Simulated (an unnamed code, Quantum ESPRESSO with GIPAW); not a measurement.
# C_Q, η_Q and the second-order shift of 25Mg in MgCO3 (Magnesite)

A plane-wave PAW calculation (PBEsol, the unnamed code) gives this electric field gradient, in 10²¹ V/m² and Cartesian axes, at one Mg site of MgCO3 (Magnesite) (atom 1; MgO6; site symmetry -3):

```
      0.2567        0.0000        0.0000
      0.0000        0.2567        0.0000
      0.0000        0.0000       -0.5134
```

25Mg has spin 5/2, Q = 0.1994 barn and |γ|/2π = 2.6083 MHz/T. The cell is the R-3c form of a database entry, atoms relaxed, static and at 0 K. The PAW files were made for PBE.

**Task.** Find C_Q, η_Q and ν_Q, and the shift and width of the central transition under fast MAS at 9.4 T and 18.8 T.

1. The tensor is symmetric and traceless. Its eigenvalues, ordered by size, are V_xx = 0.2567, V_yy = 0.2567 and V_zz = -0.5134.

2. η_Q = (V_xx − V_yy)/V_zz = 0.000.

3. C_Q = eQV_zz/h. One unit of 10²¹ V/m² with one barn gives 24.18 MHz, so C_Q = 24.18 × 0.1994 × −0.5134 = -2.475 MHz. A spectrum shows its size, not its sign.

4. ν_Q = 3C_Q/[2I(2I−1)] = 0.371 MHz in size, and P_Q = |C_Q|√(1 + η²/3) = 2.475 MHz.

5. The resonances lie at ν0 = 24.52 and 49.04 MHz, so ν_Q/ν0 is 0.015 at most and second order holds. The centre of gravity moves by δ_Q = −(3/40)(P_Q/ν0)² F × 10⁶ ppm, with F = [I(I+1) − 3/4]/[I²(2I−1)²] = 0.08: -61.2 ppm at 9.4 T and -15.3 ppm at 18.8 T.

6. Summing the second-order term over orientations gives a full width of 131 ppm (3.2 kHz) and 32.8 ppm (1.6 kHz). In ppm both fall as 1/B²: (9.4/18.8)² = 0.250. The spinning rate must pass the static width for this shape to show cleanly.

Cost of the run (unnamed code, SCF and fields at the nuclei, PBEsol, MgCO3, 10 atoms, k-mesh 5×5×5, cutoff 420 eV): 2.4 s of wall time on 4 threads of Arm Neoverse V1, shared host.

[Banner, clock, file and message-heading lines were taken out of the pw.x and gipaw.x logs.]

[Logs are printed without paths, hosts, clocks, repeated set-up lines and the standing remarks that a program may print on its own settings, such as how far it seeks lower states.]

[Hosts, paths, dates, database ids (printed as entryN), source tags and the programs' standing remarks are cut or masked in the printed files.]

[This study's Quantum ESPRESSO runs used a patched development version (8.0dev).]
